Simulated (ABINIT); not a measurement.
# MgO (P6_3mc): a self-consistent loop beyond G0W0, cycle by cycle, part 2 of 3

How far does self-consistency move the gap of MgO (P6_3mc)?

ABINIT 10.8.3; PBEsol and many-body steps on it, plane waves. Known limits of the many-body steps: not at the basis limit; coarse k mesh.

So far. Step 7 (evGW0, cycle 3): Against the cycle before, the gap moves by −0.005 eV.

**8. Screening, 3×3×2 mesh, 73 bands, screening to 130.6 eV**

This step: RPA screening on PBEsol, plane waves, norm-conserving pseudopotentials.

Contents of run.abi:

```
acell 3*1.0 Angstrom
rprim 
  3.307786986490 0.000000000027 0.000000000000
  -1.653893493269 2.864627560595 0.000000000000
  0.000000000000 0.000000000000 4.982881670000
ntypat 2
znucl 12 8
natom 4
typat 1 1 2 2
xred 
  0.333333333333 0.666666666667 0.002159740000
  0.666666666667 0.333333333333 0.502159740000
  0.333333333333 0.666666666667 0.402440260000
  0.666666666667 0.333333333333 0.902440260000
pp_dirpath "pseudos"
pseudos "Mg.upf, O.upf"
ecut 38
ngkpt 3 3 2
nshiftk 1
shiftk 0 0 0
kptopt 1
chksymbreak 0
istwfk *1
occopt 1
irdwfk 1
optdriver 3
nband 73
ecuteps 4.8
inclvkb 2
awtr 1
symchi 1
gwcalctyp 10
mbpt_sciss 2.700 eV
nqptdm 1
qptdm 
  0 0 0
indata_prefix "in"
outdata_prefix "out"
tmpdata_prefix "tmp"
```

Started as:

```sh
$ OMP_NUM_THREADS=1 mpirun -n 4 abinit run.abi > log
```

Output:

```text
.Version 10.8.3 of ABINIT. v10.8.2 released Aug 2026.

 Symmetries : space group P6_3 m c (#186); Bravais hP (primitive hexag.)
[... echo of the input left out ...]
== DATASET  1 ==================================================================
-   mpi_nproc: 4, omp_nthreads: 1 (-1 if OMP is not activated)

--- !DatasetInfo
iteration_state: {dtset: 1, }
dimensions: {natom: 4, nkpt: 6, mband: 73, nsppol: 1, nspinor: 1, nspden: 1, mpw: 3588, }
cutoff_energies: {ecut:  38.0, pawecutdg:  -1.0, }
electrons: {nelect:   3.20000000E+01, charge:   0.00000000E+00, occopt:   1.00000000E+00, tsmear:   1.00000000E-02, }

 SCREENING: Calculation of the susceptibility and dielectric matrices

 Based on a program developped by R.W. Godby, V. Olevano, G. Onida, and L. Reining.
 Incorporated in ABINIT by V. Olevano, G.-M. Rignanese, and M. Torrent.
.Using double precision arithmetic ; gwpc =  8

[... cell and pseudopotentials left out ...]
--------------------------------------------------------------------------------

 ==== K-mesh for the wavefunctions ====
 Number of points in the irreducible wedge :     6
[... list of points left out ...]
 Together with 12 symmetry operations and time-reversal symmetry
 yields    18 points in the full Brillouin Zone.

 ==== Q-mesh for the screening function ====
 Number of points in the irreducible wedge :     6
[... list of points left out ...]
 Together with 12 symmetry operations and time-reversal symmetry
 yields    18 points in the full Brillouin Zone.

 setmesh: FFT mesh size selected  =    24x   24x   36
          total number of points  =        20736

 vcoul_init : cutoff-mode = AUXILIARY_FUNCTION
 q-points for optical limit:   1
     1)      0.000010    0.000020    0.000030

 Dielectric matrix will be calculated only for some
 selected q points provided by the user through the input variables
 nqptdm and qptdm

- screening: taking advantage of time-reversal symmetry
- Maximum band index for partially occupied states nbvw = 16
- Remaining bands to be divided among processors   nbcw = 57
- Number of bands treated by each node ~14

 rdqps: reading QP wavefunctions of the previous step
        looking for file in_QPS
 file not found, 1st iteration initialized with KS eigenelements

 screening : performing a first self-consistency
 update of the energies in W by a scissor operator
 applying a scissor operator of [eV] :   2.700

 Number of electrons calculated from density =   32.0000; Expected =   32.0000
 average of density, n =  0.100431
 r_s =    1.3346
 omega_plasma =   30.5696 [eV]

 calculating chi0 at frequencies [eV] :
  1    0.000000E+00    0.000000E+00
  2    0.000000E+00    3.056956E+01

--------------------------------------------------------------------------------
  q-point number  1        q = ( 0.000000, 0.000000, 0.000000) [r.l.u.]
--------------------------------------------------------------------------------
[... chi0 elements left out ...]
 For q-point:  0.000010 0.000020 0.000030
  dielectric constant =   2.6389
  dielectric constant without local fields =   2.8011

  Average fulfillment of the sum rule on Im[epsilon] for q-point    1 :     45.93  [%]
[... wings left out ...]
== END DATASET(S) ==============================================================
================================================================================

 -outvars: echo values of variables after computation  --------
           etotal      0.0000000000E+00
            nband          73
             nkpt           6
          spgroup         186
 [... the other variables as echoed above ...]

 Calculation completed.
```

Wall time 4.4 s (4 MPI ranks of Arm Neoverse V1, shared host); peak memory 0.46 GiB.

This step gave:

| Item | Value |
| --- | --- |
| ε∞ with local fields, on this mesh, along the program's q direction | 2.639 |
| the same without local fields | 2.801 |
| plasma frequency | 30.57 eV |
| plane waves in the screening matrix | 159 |

This screening uses the functional's bands under a rigid shift, the mean opening of the cycle before.

**9. Screening, 3×3×2 mesh, 73 bands, screening to 130.6 eV**

This step: RPA screening on PBEsol from quasiparticle energies, plane waves, norm-conserving pseudopotentials.

Edit run.abi of step 8 so:

```diff
@@ -31,7 +31,11 @@
 symchi 1
+irdqps 1
 gwcalctyp 10
-mbpt_sciss 2.700 eV
-nqptdm 1
+nqptdm 5
 qptdm 
-  0 0 0
+  0.3333333333 0.0000000000 0.0000000000
+  0.3333333333 0.3333333333 0.0000000000
+  0.0000000000 0.0000000000 0.5000000000
+  0.3333333333 0.0000000000 0.5000000000
+  0.3333333333 0.3333333333 0.5000000000
 indata_prefix "in"
```

Contents of mrgscr.stdin:

```
2
merged
q0_SCR
out_SCR
1
```

Started as:

```sh
$ OMP_NUM_THREADS=1 mpirun -n 4 abinit run.abi > log; mrgscr < mrgscr.stdin
```

Output:

```text
.Version 10.8.3 of ABINIT. v10.8.2 released Aug 2026.

 Symmetries : space group P6_3 m c (#186); Bravais hP (primitive hexag.)
[... echo of the input left out ...]
== DATASET  1 ==================================================================
-   mpi_nproc: 4, omp_nthreads: 1 (-1 if OMP is not activated)

--- !DatasetInfo
iteration_state: {dtset: 1, }
dimensions: {natom: 4, nkpt: 6, mband: 73, nsppol: 1, nspinor: 1, nspden: 1, mpw: 3588, }
cutoff_energies: {ecut:  38.0, pawecutdg:  -1.0, }
[...]
q-point number  1        q = ( 0.333333, 0.000000, 0.000000) [r.l.u.]
--------------------------------------------------------------------------------
[... chi0 elements left out ...]
  Average fulfillment of the sum rule on Im[epsilon] for q-point    2 :     52.27  [%]

--------------------------------------------------------------------------------
  q-point number  2        q = ( 0.333333, 0.333333, 0.000000) [r.l.u.]
--------------------------------------------------------------------------------
[... chi0 elements left out ...]
  Average fulfillment of the sum rule on Im[epsilon] for q-point    3 :     49.00  [%]

 [... 3 further q-points ...]
```

Wall time 6.4 s (4 MPI ranks); peak memory 0.52 GiB; 25 s of CPU time.

This step gave:

```
plasma frequency                    : 30.57 eV
plane waves in the screening matrix : 159
```

This screening reads the quasiparticle levels of the cycle before.

**10. evGW, cycle 1**

This step: evGW on PBEsol, plane waves, norm-conserving pseudopotentials.

Edit run.abi of step 9 so:

```diff
@@ -25,12 +25,10 @@
 irdwfk 1
-optdriver 3
+optdriver 4
 nband 73
-ecuteps 4.8
-inclvkb 2
-awtr 1
-symchi 1
-irdqps 1
 gwcalctyp 10
-nqptdm 5
-qptdm 
+ecutsigx 38
+symsigma 1
+nkptgw 6
+kptgw 
+  0.0000000000 0.0000000000 0.0000000000
   0.3333333333 0.0000000000 0.0000000000
@@ -40,2 +38,13 @@
   0.3333333333 0.3333333333 0.5000000000
+bdgw 
+  11 30
+  11 30
+  11 30
+  11 30
+  11 30
+  11 30
+ecuteps 4.8
+irdscr 1
+ppmodel 1
+irdqps 1
 indata_prefix "in"
```

Started as:

```sh
$ OMP_NUM_THREADS=1 mpirun -n 4 abinit run.abi > log
```

Output:

```text
.Version 10.8.3 of ABINIT. v10.8.2 released Aug 2026.

 Symmetries : space group P6_3 m c (#186); Bravais hP (primitive hexag.)
[... echo of the input left out ...]
== DATASET  1 ==================================================================
-   mpi_nproc: 4, omp_nthreads: 1 (-1 if OMP is not activated)

--- !DatasetInfo
iteration_state: {dtset: 1, }
dimensions: {natom: 4, nkpt: 6, mband: 73, nsppol: 1, nspinor: 1, nspden: 1, mpw: 3588, }
cutoff_energies: {ecut:  38.0, pawecutdg:  -1.0, }
[...]
.  kptgw no:  4; Maximum DeltaE = (  -0.338  -0.000) for band index: 15
.  kptgw no:  5; Maximum DeltaE = (   0.307   0.000) for band index: 19
.  kptgw no:  6; Maximum DeltaE = (   0.317   0.000) for band index:  1

== END DATASET(S) ==============================================================
================================================================================

 -outvars: echo values of variables after computation  --------
           etotal      0.0000000000E+00
            nband          73
             nkpt           6
          spgroup         186
 [... the other variables as echoed above ...]

 Calculation completed.
```

It took 34 s on 4 MPI ranks; peak memory 0.92 GiB.

This step gave:

| Property | Result |
| --- | --- |
| quasiparticle gap on the mesh | 6.285 eV |
| gap of the density functional on the mesh | 3.365 eV |
| k of the valence top | 0, 0, 0 |
| k of the conduction bottom | 0, 0, 0 |
| least direct quasiparticle gap on the computed points | 6.285 eV |

Against G0W0 in ABINIT (3×3×2 mesh, 73 bands, screening to 130.6 eV, Godby-Needs plasmon pole), the gap moves by +0.976 eV.

**11. Screening, 3×3×2 mesh, 73 bands, screening to 130.6 eV**

This step: RPA screening on PBEsol, plane waves, norm-conserving pseudopotentials.

Contents of run.abi:

```
acell 3*1.0 Angstrom
rprim 
  3.307786986490 0.000000000027 0.000000000000
  -1.653893493269 2.864627560595 0.000000000000
  0.000000000000 0.000000000000 4.982881670000
ntypat 2
znucl 12 8
natom 4
typat 1 1 2 2
xred 
  0.333333333333 0.666666666667 0.002159740000
  0.666666666667 0.333333333333 0.502159740000
  0.333333333333 0.666666666667 0.402440260000
  0.666666666667 0.333333333333 0.902440260000
pp_dirpath "pseudos"
pseudos "Mg.upf, O.upf"
ecut 38
ngkpt 3 3 2
nshiftk 1
shiftk 0 0 0
kptopt 1
chksymbreak 0
istwfk *1
occopt 1
irdwfk 1
optdriver 3
nband 73
ecuteps 4.8
inclvkb 2
awtr 1
symchi 1
gwcalctyp 10
mbpt_sciss 3.384 eV
nqptdm 1
qptdm 
  0 0 0
indata_prefix "in"
outdata_prefix "out"
tmpdata_prefix "tmp"
```

Output:

```text
.Version 10.8.3 of ABINIT. v10.8.2 released Aug 2026.

 Symmetries : space group P6_3 m c (#186); Bravais hP (primitive hexag.)
[... echo of the input left out ...]
== DATASET  1 ==================================================================
-   mpi_nproc: 4, omp_nthreads: 1 (-1 if OMP is not activated)

--- !DatasetInfo
iteration_state: {dtset: 1, }
dimensions: {natom: 4, nkpt: 6, mband: 73, nsppol: 1, nspinor: 1, nspden: 1, mpw: 3588, }
cutoff_energies: {ecut:  38.0, pawecutdg:  -1.0, }
[...]
[... chi0 elements left out ...]
 For q-point:  0.000010 0.000020 0.000030
  dielectric constant =   2.5516
  dielectric constant without local fields =   2.7021

  Average fulfillment of the sum rule on Im[epsilon] for q-point    1 :     46.79  [%]
[... wings left out ...]
== END DATASET(S) ==============================================================
================================================================================

 -outvars: echo values of variables after computation  --------
           etotal      0.0000000000E+00
            nband          73
             nkpt           6
          spgroup         186
 [... the other variables as echoed above ...]

 Calculation completed.
```

The job ended after 4.4 s (4 MPI ranks; peak memory 0.46 GiB).

This step gave:

| Item | Value |
| --- | --- |
| ε∞ with local fields, on this mesh, along the program's q direction | 2.552 |
| the same without local fields | 2.702 |
| plasma frequency | 30.57 eV |
| plane waves in the screening matrix | 159 |

This screening uses the functional's bands under a rigid shift, the mean opening of the cycle before.

**12. Screening, 3×3×2 mesh, 73 bands, screening to 130.6 eV**

This step: RPA screening on PBEsol from quasiparticle energies, plane waves, norm-conserving pseudopotentials.

Edit run.abi of step 11 so:

```diff
@@ -31,7 +31,11 @@
 symchi 1
+irdqps 1
 gwcalctyp 10
-mbpt_sciss 3.384 eV
-nqptdm 1
+nqptdm 5
 qptdm 
-  0 0 0
+  0.3333333333 0.0000000000 0.0000000000
+  0.3333333333 0.3333333333 0.0000000000
+  0.0000000000 0.0000000000 0.5000000000
+  0.3333333333 0.0000000000 0.5000000000
+  0.3333333333 0.3333333333 0.5000000000
 indata_prefix "in"
```

mrgscr.stdin is that of step 9.

Started as:

```sh
$ OMP_NUM_THREADS=1 mpirun -n 4 abinit run.abi > log; mrgscr < mrgscr.stdin
```

Output:

```text
.Version 10.8.3 of ABINIT. v10.8.2 released Aug 2026.

 Symmetries : space group P6_3 m c (#186); Bravais hP (primitive hexag.)
[... echo of the input left out ...]
== DATASET  1 ==================================================================
-   mpi_nproc: 4, omp_nthreads: 1 (-1 if OMP is not activated)

--- !DatasetInfo
iteration_state: {dtset: 1, }
dimensions: {natom: 4, nkpt: 6, mband: 73, nsppol: 1, nspinor: 1, nspden: 1, mpw: 3588, }
cutoff_energies: {ecut:  38.0, pawecutdg:  -1.0, }
[...]
q-point number  1        q = ( 0.333333, 0.000000, 0.000000) [r.l.u.]
--------------------------------------------------------------------------------
[... chi0 elements left out ...]
  Average fulfillment of the sum rule on Im[epsilon] for q-point    2 :     53.22  [%]

--------------------------------------------------------------------------------
  q-point number  2        q = ( 0.333333, 0.333333, 0.000000) [r.l.u.]
--------------------------------------------------------------------------------
[... chi0 elements left out ...]
  Average fulfillment of the sum rule on Im[epsilon] for q-point    3 :     49.76  [%]

 [... 3 further q-points ...]
```

Elapsed: 6.5 s, on 4 MPI ranks; peak memory 0.52 GiB; 26 s of CPU time.

This step gave:

| Property | Result |
| --- | --- |
| plasma frequency | 30.57 eV |
| plane waves in the screening matrix | 159 |

This screening reads the quasiparticle levels of the cycle before.

**13. evGW, cycle 2**

This step: evGW on PBEsol, plane waves, norm-conserving pseudopotentials.

Edit run.abi of step 12 so:

```diff
@@ -25,12 +25,10 @@
 irdwfk 1
-optdriver 3
+optdriver 4
 nband 73
-ecuteps 4.8
-inclvkb 2
-awtr 1
-symchi 1
-irdqps 1
 gwcalctyp 10
-nqptdm 5
-qptdm 
+ecutsigx 38
+symsigma 1
+nkptgw 6
+kptgw 
+  0.0000000000 0.0000000000 0.0000000000
   0.3333333333 0.0000000000 0.0000000000
@@ -40,2 +38,13 @@
   0.3333333333 0.3333333333 0.5000000000
+bdgw 
+  11 30
+  11 30
+  11 30
+  11 30
+  11 30
+  11 30
+ecuteps 4.8
+irdscr 1
+ppmodel 1
+irdqps 1
 indata_prefix "in"
```

Started as:

```sh
$ OMP_NUM_THREADS=1 mpirun -n 4 abinit run.abi > log
```

Output:

```text
.Version 10.8.3 of ABINIT. v10.8.2 released Aug 2026.

 Symmetries : space group P6_3 m c (#186); Bravais hP (primitive hexag.)
[... echo of the input left out ...]
== DATASET  1 ==================================================================
-   mpi_nproc: 4, omp_nthreads: 1 (-1 if OMP is not activated)

--- !DatasetInfo
iteration_state: {dtset: 1, }
dimensions: {natom: 4, nkpt: 6, mband: 73, nsppol: 1, nspinor: 1, nspden: 1, mpw: 3588, }
cutoff_energies: {ecut:  38.0, pawecutdg:  -1.0, }
[...]
.  kptgw no:  4; Maximum DeltaE = (  -0.055  -0.000) for band index: 15
.  kptgw no:  5; Maximum DeltaE = (   0.042   0.001) for band index: 17
.  kptgw no:  6; Maximum DeltaE = (   0.051   0.000) for band index: 19

== END DATASET(S) ==============================================================
================================================================================

 -outvars: echo values of variables after computation  --------
           etotal      0.0000000000E+00
            nband          73
             nkpt           6
          spgroup         186
 [... the other variables as echoed above ...]

 Calculation completed.
```

Elapsed: 34 s, on 4 MPI ranks; peak memory 0.92 GiB; 2.3 min of CPU time.

Numbers from this step:

| Item | Value |
| --- | --- |
| quasiparticle gap on the mesh | 6.394 eV |
| gap of the density functional on the mesh | 3.365 eV |
| k of the valence top | 0, 0, 0 |
| k of the conduction bottom | 0, 0, 0 |
| least direct quasiparticle gap on the computed points | 6.394 eV |

Against the cycle before, the gap moves by +0.109 eV.

**14. Screening, 3×3×2 mesh, 73 bands, screening to 130.6 eV**

This step: RPA screening on PBEsol, plane waves, norm-conserving pseudopotentials.

Contents of run.abi:

```
acell 3*1.0 Angstrom
rprim 
  3.307786986490 0.000000000027 0.000000000000
  -1.653893493269 2.864627560595 0.000000000000
  0.000000000000 0.000000000000 4.982881670000
ntypat 2
znucl 12 8
natom 4
typat 1 1 2 2
xred 
  0.333333333333 0.666666666667 0.002159740000
  0.666666666667 0.333333333333 0.502159740000
  0.333333333333 0.666666666667 0.402440260000
  0.666666666667 0.333333333333 0.902440260000
pp_dirpath "pseudos"
pseudos "Mg.upf, O.upf"
ecut 38
ngkpt 3 3 2
nshiftk 1
shiftk 0 0 0
kptopt 1
chksymbreak 0
istwfk *1
occopt 1
irdwfk 1
optdriver 3
nband 73
ecuteps 4.8
inclvkb 2
awtr 1
symchi 1
gwcalctyp 10
mbpt_sciss 3.497 eV
nqptdm 1
qptdm 
  0 0 0
indata_prefix "in"
outdata_prefix "out"
tmpdata_prefix "tmp"
```

Output:

```text
.Version 10.8.3 of ABINIT. v10.8.2 released Aug 2026.

 Symmetries : space group P6_3 m c (#186); Bravais hP (primitive hexag.)
[... echo of the input left out ...]
== DATASET  1 ==================================================================
-   mpi_nproc: 4, omp_nthreads: 1 (-1 if OMP is not activated)

--- !DatasetInfo
iteration_state: {dtset: 1, }
dimensions: {natom: 4, nkpt: 6, mband: 73, nsppol: 1, nspinor: 1, nspden: 1, mpw: 3588, }
cutoff_energies: {ecut:  38.0, pawecutdg:  -1.0, }
[...]
[... chi0 elements left out ...]
 For q-point:  0.000010 0.000020 0.000030
  dielectric constant =   2.5383
  dielectric constant without local fields =   2.6870

  Average fulfillment of the sum rule on Im[epsilon] for q-point    1 :     46.93  [%]
[... wings left out ...]
== END DATASET(S) ==============================================================
================================================================================

 -outvars: echo values of variables after computation  --------
           etotal      0.0000000000E+00
            nband          73
             nkpt           6
          spgroup         186
 [... the other variables as echoed above ...]

 Calculation completed.
```

It took 4.5 s on 4 MPI ranks; peak memory 0.46 GiB; 17 s of CPU time.

Numbers from this step:

- ε∞ with local fields, on this mesh, along the program's q direction: 2.538
- the same without local fields: 2.687
- plasma frequency: 30.57 eV
- plane waves in the screening matrix: 159

This screening uses the functional's bands under a rigid shift, the mean opening of the cycle before.

**15. Screening, 3×3×2 mesh, 73 bands, screening to 130.6 eV**

This step: RPA screening on PBEsol from quasiparticle energies, plane waves, norm-conserving pseudopotentials.

Edit run.abi of step 14 so:

```diff
@@ -31,7 +31,11 @@
 symchi 1
+irdqps 1
 gwcalctyp 10
-mbpt_sciss 3.497 eV
-nqptdm 1
+nqptdm 5
 qptdm 
-  0 0 0
+  0.3333333333 0.0000000000 0.0000000000
+  0.3333333333 0.3333333333 0.0000000000
+  0.0000000000 0.0000000000 0.5000000000
+  0.3333333333 0.0000000000 0.5000000000
+  0.3333333333 0.3333333333 0.5000000000
 indata_prefix "in"
```

mrgscr.stdin is that of step 12.

Started as:

```sh
$ OMP_NUM_THREADS=1 mpirun -n 4 abinit run.abi > log; mrgscr < mrgscr.stdin
```

Output:

```text
.Version 10.8.3 of ABINIT. v10.8.2 released Aug 2026.

 Symmetries : space group P6_3 m c (#186); Bravais hP (primitive hexag.)
[... echo of the input left out ...]
== DATASET  1 ==================================================================
-   mpi_nproc: 4, omp_nthreads: 1 (-1 if OMP is not activated)

--- !DatasetInfo
iteration_state: {dtset: 1, }
dimensions: {natom: 4, nkpt: 6, mband: 73, nsppol: 1, nspinor: 1, nspden: 1, mpw: 3588, }
cutoff_energies: {ecut:  38.0, pawecutdg:  -1.0, }
[...]
q-point number  1        q = ( 0.333333, 0.000000, 0.000000) [r.l.u.]
--------------------------------------------------------------------------------
[... chi0 elements left out ...]
  Average fulfillment of the sum rule on Im[epsilon] for q-point    2 :     53.37  [%]

--------------------------------------------------------------------------------
  q-point number  2        q = ( 0.333333, 0.333333, 0.000000) [r.l.u.]
--------------------------------------------------------------------------------
[... chi0 elements left out ...]
  Average fulfillment of the sum rule on Im[epsilon] for q-point    3 :     49.88  [%]

 [... 3 further q-points ...]
```

The job ended after 6.6 s (4 MPI ranks; peak memory 0.52 GiB).

Numbers from this step:

* plasma frequency: 30.57 eV
* plane waves in the screening matrix: 159

This screening reads the quasiparticle levels of the cycle before.

[end of part 2 of 3]

[Paths, hosts, dates, memory and timing lines, banners, echoed tables and standing remarks are left out of the program output.]

[Logs are printed without paths, hosts, clocks, repeated set-up lines and the standing remarks that a program may print on its own settings, such as how far it seeks lower states.]

[Runs of the session that timed out or met a known fault of the program may be left out.]

[Hosts, paths, dates, database ids (printed as entryN), source tags and the programs' standing remarks are cut or masked in the printed files.]

[G0W0 gaps are taken among the corrected bands and points alone; a level outside them can change the order at an edge.]

[Where the unnamed code stands beside ABINIT at settings called matched, ABINIT's density can come from a denser mesh and the files from another edition; pairs whose starting gaps differed by over 0.03 eV were left out, so agreement reads better than it is.]
